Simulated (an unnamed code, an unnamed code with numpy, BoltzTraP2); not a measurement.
# Carriers in ZnGeP2, part 2 of 2

How do electrons and holes move in ZnGeP2? Find the band edges, their curvature and the transport coefficients against doping.

unnamed code; DFT LDA, scalar-relativistic, plane waves, PAW.

So far, gap on the ground-state mesh (eV): 0.114 in steps 3, 4, 5 and 7.

### 8. Transport from the interpolated bands

The bands are interpolated by star functions and summed on a fine mesh. With rigid bands and one relaxation time τ, the Seebeck coefficient is free of τ and the conductivities scale with it.

This step: DFT LDA, scalar-relativistic, plane waves, PAW (unnamed code with numpy post-processing).

Numbers from this step:

```
hole density-of-states mass at 300 K     : 0.878 m_e, all valleys
electron density-of-states mass at 300 K : 0.26 m_e, all valleys; rough where light
gap used                                 : 0.1141 eV
```

Rigid bands, constant relaxation time; rows that the mesh does not resolve are left out; y agrees with x. Transport, by row, the first 40 of 44 rows:

```tsv
T (K)	doping (cm^-3, + holes)	mu - E_VBM (eV)	S x (uV/K)	S z (uV/K)	sigma/tau x (1/(Ω m s))	sigma/tau z (1/(Ω m s))	kappa_e/tau x (W/(m K s))	kappa_e/tau z (W/(m K s))	S² sigma/tau x (W/(m K² s))	S² sigma/tau z (W/(m K² s))	R_H, B along z (cm³/C)	Lorenz number (1e-8 V²/K²)	conductivity mass (m_e)	minority/majority carriers	mean S with tau ~ 1/DOS (uV/K)
300	-1.00e21	0.7182	-38.6	-34.5	8.86e19	5.45e19	6.70e14	4.08e14	1.32e11	6.48e10	-0.00336	2.51	0.365	1.80e-14	4.1
300	-3.00e20	0.5319	-31.6	-28	3.68e19	2.42e19	2.78e14	1.80e14	3.68e10	1.89e10	-0.0158	2.51	0.26	8.00e-11	11.3
300	-1.00e20	0.3594	-50.7	-47.2	1.46e19	1.05e19	1.06e14	7.47e13	3.76e10	2.34e10	-0.0528	2.4	0.213	1.90e-7	-16.3
300	-3.00e18	0.121	-209	-198.8	5.83e17	4.63e17	6.38e12	5.53e12	2.55e10	1.83e10	-1.65	3.74	-	0.06	-174.5
300	-1.00e18	0.0969	-193.7	-166.2	3.01e17	2.48e17	8.25e12	7.52e12	1.13e10	6.84e9	-2.83	9.42	-	0.32	-219.6
300	1.00e18	0.0669	71	113.2	2.02e17	1.89e17	1.15e13	9.61e12	1.02e9	2.42e9	-1.46	18.3	-	0.34	-191
300	3.00e18	0.0463	256.4	260.5	2.80e17	2.81e17	9.10e12	7.32e12	1.84e10	1.91e10	0.36	10.1	-	0.073	-25.2
300	1.00e19	0.0137	273.4	252.5	7.60e17	7.67e17	7.09e12	6.47e12	5.68e10	4.89e10	0.354	3.01	0.372	0.0068	163.1
300	3.00e19	-0.0236	197.9	179.3	2.29e18	2.17e18	1.47e13	1.43e13	8.95e10	6.97e10	0.114	2.16	0.376	5.40e-4	132.4
300	1.00e20	-0.0818	117.3	112.5	7.65e18	6.53e18	5.07e13	4.69e13	1.05e11	8.27e10	0.0269	2.26	0.387	1.70e-5	66.2
300	3.00e20	-0.1659	71.7	78.3	2.14e19	1.85e19	1.53e14	1.37e14	1.10e11	1.14e11	0.00753	2.41	0.413	2.20e-7	31.4
300	1.00e21	-0.3182	38.2	41	6.53e19	6.37e19	4.64e14	4.46e14	9.54e10	1.07e11	0.00272	2.36	0.435	1.80e-10	20.2
600	-1.00e21	0.7012	-74.5	-65.2	8.85e19	5.36e19	1.43e15	8.20e14	4.91e11	2.27e11	-0.00343	2.65	0.367	8.00e-8	16.6
600	-3.00e20	0.5095	-73.1	-65.7	3.54e19	2.32e19	5.71e14	3.66e14	1.90e11	1.00e11	-0.0157	2.67	0.269	1.10e-5	9.3
600	-1.00e20	0.3424	-98.4	-91.8	1.42e19	1.00e19	2.07e14	1.42e14	1.37e11	8.43e10	-0.0521	2.42	0.22	8.30e-4	-34.4
600	-3.00e19	0.213	-145.4	-136.8	4.90e18	3.62e18	8.91e13	6.75e13	1.04e11	6.79e10	-0.168	3.05	-	0.032	-90.4
600	-1.00e19	0.1473	-139.4	-120.6	2.44e18	1.87e18	9.69e13	8.00e13	4.75e10	2.72e10	-0.312	6.75	-	0.26	-134.5
600	-3.00e18	0.1195	-87.9	-60.5	1.90e18	1.50e18	1.16e14	9.59e13	1.47e10	5.49e9	-0.334	10.3	-	0.67	-148.2
600	-1.00e18	0.1116	-63.8	-34.2	1.80e18	1.44e18	1.21e14	1.00e14	7.33e9	1.69e9	-0.321	11.3	-	0.87	-149.8
600	-1.00e17	0.1081	-51.7	-21.4	1.77e18	1.42e18	1.23e14	1.02e14	4.73e9	6.51e8	-0.312	11.7	-	0.99	-150
600	1.00e17	0.1073	-48.9	-18.5	1.76e18	1.42e18	1.24e14	1.02e14	4.22e9	4.85e8	-0.31	11.8	-	0.99	-150
600	1.00e18	0.1038	-36.2	-5.2	1.73e18	1.40e18	1.26e14	1.03e14	2.27e9	37200000	-0.299	12.1	-	0.87	-149.8
600	3.00e18	0.0963	-6.3	25.3	1.69e18	1.38e18	1.29e14	1.05e14	68200000	8.84e8	-0.267	12.7	-	0.67	-147.8
600	1.00e19	0.0727	94.5	121.9	1.73e18	1.47e18	1.30e14	1.04e14	1.54e10	2.18e10	-0.133	12.3	-	0.29	-125.8
600	3.00e19	0.0262	214.7	223.2	2.64e18	2.33e18	1.03e14	8.45e13	1.22e11	1.16e11	0.0308	6.38	-	0.057	-12.5
600	1.00e20	-0.0499	195	198.5	7.38e18	6.51e18	1.15e14	1.06e14	2.80e11	2.56e11	0.0244	2.64	0.399	0.0043	93.9
600	3.00e20	-0.1462	132.3	140.1	2.10e19	1.88e19	2.82e14	2.58e14	3.67e11	3.69e11	0.00819	2.26	0.417	2.30e-4	70.7
600	1.00e21	-0.3082	76.3	77.5	6.41e19	6.19e19	8.92e14	8.05e14	3.73e11	3.72e11	0.00262	2.27	0.445	3.00e-6	37.3
900	-1.00e21	0.6753	-106.5	-91.7	8.80e19	5.20e19	2.13e15	1.17e15	9.99e11	4.38e11	-0.00344	2.65	0.371	2.10e-5	17
900	-3.00e20	0.4742	-118.1	-105.3	3.37e19	2.18e19	8.89e14	5.42e14	4.70e11	2.42e11	-0.0156	2.89	0.285	9.40e-4	-4.3
900	-1.00e20	0.3117	-142.7	-129.1	1.37e19	9.49e18	4.02e14	2.76e14	2.78e11	1.58e11	-0.0491	3.26	0.235	0.022	-55.6
900	-3.00e19	0.1964	-131.7	-105.8	6.39e18	4.70e18	3.81e14	3.02e14	1.11e11	5.26e10	-0.103	6.77	-	0.25	-102.1
900	-1.00e19	0.1544	-81.9	-46.2	5.07e18	3.87e18	4.39e14	3.53e14	3.40e10	8.27e9	-0.109	9.78	-	0.63	-115.4
900	-3.00e18	0.1397	-54	-15.4	4.79e18	3.72e18	4.60e14	3.69e14	1.40e10	8.81e8	-0.104	10.8	-	0.87	-117.7
900	-1.00e18	0.1356	-45.2	-5.9	4.72e18	3.68e18	4.65e14	3.72e14	9.66e9	1.30e8	-0.102	11	-	0.95	-118
900	-1.00e17	0.1338	-41.2	-1.6	4.70e18	3.67e18	4.68e14	3.74e14	7.96e9	9480000	-0.1	11.1	-	1	-118.1
900	1.00e17	0.1334	-40.2	-0.6	4.70e18	3.67e18	4.68e14	3.74e14	7.60e9	1500000	-0.1	11.1	-	1	-118.1
900	1.00e18	0.1315	-36.1	3.7	4.67e18	3.66e18	4.70e14	3.75e14	6.09e9	50900000	-0.0989	11.2	-	0.95	-118.2
900	3.00e18	0.1275	-26.8	13.5	4.63e18	3.65e18	4.75e14	3.78e14	3.31e9	6.67e8	-0.0957	11.4	-	0.87	-118.2
900	1.00e19	0.1137	7.1	48	4.53e18	3.64e18	4.86e14	3.84e14	2.29e8	8.38e9	-0.0826	11.9	-	0.64	-116.6
```

Mean of the diagonal. Seebeck coefficient against p-type doping:

```tsv
p-type doping (cm^-3)	300 K (μV/K)	600 K (μV/K)	900 K (μV/K)
1.0e17	-	-38.8	-27
1.0e18	85.1	-25.8	-22.8
3.0e18	258	4.2	-13.3
1.0e19	266	104	20.7
3.0e19	192	218	109
1.0e20	116	196	208
3.0e20	73.9	135	178
1.0e21	39.1	76.7	112
```

The density of states by energy, zero at the valence-band maximum; read off at these points:

```tsv
energy (eV)	density of states (states/eV/cell)
-1.50	1.86
-1.48	2.05
-1.40	1.82
-1.30	2.07
-1.24	1.86
-1.20	1.64
-1.10	1.46
-1.08	1.63
-1.00	1.38
-0.90	1.52
-0.80	1.44
-0.70	1.60
-0.60	1.25
-0.50	0.733
-0.40	0.571
-0.30	0.414
-0.20	0.292
-0.10	0.154
0.00	0.021
0.10	0
0.20	0.018
0.30	0.0480
0.40	0.071
0.50	0.084
0.60	0.245
0.70	0.450
0.80	0.717
0.90	0.875
1.00	1.11
1.10	1.22
1.20	1.31
1.30	1.50
1.40	1.68
1.50	1.51
1.60	1.63
```

The hot, lightly doped rows show conduction by both carriers. Its onset is set by the gap, which a semilocal level does not get right.

Settings: bands on 16×16×12 points, 1973 star functions (5 a point), sums on 90×90×63; no shift of the gap.

The thermal density-of-states mass of electrons, 0.26 mₑ, agrees with 0.25 mₑ from the curvature and the valley count.

### 9. The same bands in BoltzTraP2

BoltzTraP2 reads the same dense bands, as an independent check.

This step: DFT LDA, scalar-relativistic, plane waves, PAW; rigid bands, constant relaxation time (BoltzTraP2 26.3.1).

Launch:

```console
btp2 -vv -n 2 interpolate -m 8 -e -0.1 -E 0.1 boltztrap.boltztrap
btp2 -vv -n 2 integrate interpolation.bt2 300:1000:300
```

It took 5.6 s on 2 threads of Arm Neoverse V1, shared host; peak memory 0.56 GiB; 6.3 s of CPU time.

Resolved: 1.6 or more steps of the interpolation mesh to the thermal or Fermi wavevector, and some 400 points in the thermal shell; interpolated between the rows of .condtens and .halltens to the stated doping; y agrees with x. Transport, by row:

```tsv
T (K)	doping (cm^-3, + holes)	mu - E_VBM (eV)	S x (uV/K)	S z (uV/K)	sigma/tau x (1/(Ω m s))	sigma/tau z (1/(Ω m s))	kappa_e/tau x (W/(m K s))	kappa_e/tau z (W/(m K s))	R_H xyz, B along z (cm³/C)	resolved by the mesh
300	-1.00e21	0.7182	-32.8	-18.2	9.27e19	5.22e19	6.52e14	4.42e14	-0.00331	no
300	-3.00e20	0.5319	-20.3	-40.1	3.76e19	2.68e19	2.80e14	1.51e14	-0.0152	no
300	-1.00e20	0.3594	-41.3	-51.7	1.41e19	9.67e18	1.08e14	8.12e13	-0.0561	no
300	-3.00e19	0.235	-96.9	-88.9	4.63e18	3.51e18	3.53e13	2.57e13	-0.193	no
300	-1.00e19	0.1663	-128.6	-142.6	1.82e18	1.29e18	1.20e13	8.25e12	-0.527	no
300	-1.00e18	0.0987	-202.4	-163.2	3.29e17	2.43e17	7.75e12	7.20e12	-2.66	no
300	1.00e18	0.0664	67.1	126.6	2.02e17	1.86e17	1.16e13	9.08e12	-1.68	no
300	1.00e19	0.0141	284.4	251.4	7.36e17	7.49e17	6.58e12	6.41e12	0.29	no
300	3.00e19	-0.0235	200.7	179.8	2.34e18	2.11e18	1.31e13	1.42e13	0.11	no
300	1.00e20	-0.0819	107.9	114.9	7.66e18	6.39e18	5.30e13	4.67e13	0.0313	no
300	3.00e20	-0.1664	76.3	81.6	2.15e19	1.85e19	1.48e14	1.36e14	0.00714	no
300	1.00e21	-0.3183	38.6	36.3	6.51e19	6.56e19	4.65e14	4.29e14	0.00278	no
600	-1.00e21	0.7015	-74.1	-64.1	8.94e19	5.36e19	1.41e15	8.25e14	-0.00341	yes
600	-3.00e20	0.5099	-71.5	-67.6	3.58e19	2.34e19	5.68e14	3.61e14	-0.0156	no
600	-1.00e20	0.3429	-97.1	-92.1	1.40e19	9.92e18	2.12e14	1.42e14	-0.0529	no
600	-3.00e19	0.2135	-145.5	-139	4.90e18	3.57e18	8.90e13	6.64e13	-0.168	no
600	-1.00e19	0.1479	-137.2	-121.6	2.46e18	1.83e18	9.68e13	7.91e13	-0.311	no
600	-1.00e18	0.1118	-62.2	-32.7	1.82e18	1.41e18	1.20e14	9.87e13	-0.32	no
600	1.00e18	0.104	-36	-3.7	1.75e18	1.37e18	1.25e14	1.02e14	-0.301	no
600	1.00e19	0.0723	94.1	125.2	1.75e18	1.44e18	1.29e14	1.02e14	-0.129	no
600	3.00e19	0.0262	213.4	225.4	2.64e18	2.30e18	1.03e14	8.31e13	0.0302	yes
600	1.00e20	-0.05	194	199.8	7.36e18	6.46e18	1.17e14	1.05e14	0.0252	yes
600	3.00e20	-0.1465	133.3	140.4	2.09e19	1.88e19	2.81e14	2.58e14	0.00814	no
600	1.00e21	-0.3083	76.7	77.9	6.42e19	6.20e19	8.92e14	8.04e14	0.00259	yes
900	-1.00e21	0.6756	-106.5	-91.4	8.83e19	5.21e19	2.13e15	1.18e15	-0.00343	yes
900	-3.00e20	0.4747	-118.5	-106.1	3.38e19	2.19e19	8.86e14	5.39e14	-0.0155	yes
900	-1.00e20	0.3122	-142.9	-130	1.36e19	9.44e18	4.04e14	2.75e14	-0.0494	no
900	-3.00e19	0.1969	-131.4	-106.9	6.39e18	4.65e18	3.81e14	3.00e14	-0.103	no
900	-1.00e19	0.1548	-82	-47	5.06e18	3.82e18	4.38e14	3.52e14	-0.11	no
900	-1.00e18	0.1358	-44.7	-5.5	4.72e18	3.64e18	4.64e14	3.70e14	-0.102	no
900	1.00e18	0.1317	-35.7	4.2	4.67e18	3.62e18	4.69e14	3.74e14	-0.0992	no
900	1.00e19	0.1132	8.9	50.5	4.53e18	3.60e18	4.84e14	3.82e14	-0.082	no
900	3.00e19	0.0786	96.9	134.3	4.72e18	3.92e18	4.79e14	3.70e14	-0.0397	yes
900	1.00e20	-0.0029	203.4	218.4	7.95e18	7.04e18	3.78e14	2.95e14	0.0117	yes
900	3.00e20	-0.1145	176.6	181.8	2.05e19	1.87e19	4.71e14	3.96e14	0.00788	yes
900	1.00e21	-0.2893	113.2	109.3	6.28e19	5.93e19	1.31e15	1.09e15	0.00248	yes
```

Where its mesh resolves the carriers it lies within 1 µV/K of the own sums, in the mean over directions.

### 10. Transport again, with the gap or the interpolation changed

Another number of star functions tests whether the interpolation has settled.

This step: DFT LDA, scalar-relativistic, plane waves, PAW (unnamed code with numpy post-processing).

Numbers from this step:

```yaml
hole_density_of_states_mass_at_300_k: 0.889 m_e, all valleys
electron_density_of_states_mass_at_300_k: 0.268 m_e, all valleys; rough where light
```

Mean of the diagonal. Seebeck coefficient against n-type doping:

```tsv
n-type doping (cm^-3)	300 K (μV/K)	600 K (μV/K)	900 K (μV/K)
1.0e17	-	-	-26.2
1.0e18	-	-	-30.3
3.0e18	-	-	-39.2
1.0e19	-	-	-67.9
3.0e19	-	-	-
1.0e20	-	-	-137
3.0e20	-	-70.9	-113
1.0e21	-36.9	-72.1	-102
```

Mean of the diagonal. Table of Seebeck coefficient by p-type doping:

```tsv
p-type doping (cm^-3)	300 K (μV/K)	600 K (μV/K)	900 K (μV/K)
1.0e17	-	-	-25.2
1.0e18	-	-	-21.1
3.0e18	-	-	-11.7
1.0e19	271	103	22
3.0e19	191	216	109
1.0e20	-	195	207
3.0e20	-	134	177
1.0e21	36	76	111
```

The hot, lightly doped rows show conduction by both carriers. Its onset is set by the gap, which a semilocal level does not get right.

Settings: bands on 16×16×12 points, 445 star functions (1 a point), sums on 55×55×40; no shift of the gap.

For p-type 1e18 cm⁻³ at 900 K the Seebeck coefficient goes from -23 to -21 µV/K.

### 11. Summary of results

| Quantity | Value |
| --- | --- |
| gap | 0.114 eV, indirect |
| valence-band maximum | Γ |
| conduction-band minimum | R |
| electron masses (mₑ) | 0.111, 0.18, 0.205 |
| electron valleys | 2 |
| hole masses along [100], from the top branch down (mₑ) | 3.21, 0.0537 |
| hole masses along [001], from the top branch down (mₑ) | 0.321, 0.321 |
| Seebeck coefficient at 300 K, p-type 1e19 cm⁻³ (x, y, z) | 273, 273, 252 µV/K |

ZnGeP2 has an indirect gap of 0.11 eV at this level, from Γ to R. The conduction valley is anisotropic: its heaviest mass is 1.8 times its lightest. A second conduction valley lies only 0.190 eV higher and fills at high doping or temperature. The valence top is 2-fold degenerate, so holes have several branches whose masses depend on direction. At 1e20 cm⁻³ and 300 K the power factor over τ is larger for holes, by a factor of 3.0; equal relaxation times are assumed, which favours heavy bands. At low doping and high temperature, carriers excited across this gap cut the Seebeck coefficient and raise the Lorenz number. BoltzTraP2 and the finer own interpolation differ by 0 µV/K in the median over 10 shared points, 1 at most. Semilocal functionals usually give gaps that are too small, and light masses that are too light along with them. Spin–orbit coupling is left out, which can shift and split bands of the heavier elements.

[Launcher and loader lines and one remark on files are left out of these logs.]

[Logs are printed without paths, hosts, clocks, repeated set-up lines and the standing remarks that a program may print on its own settings, such as how far it seeks lower states.]

[Hosts, paths, dates, database ids (printed as entryN), source tags and the programs' standing remarks are cut or masked in the printed files.]
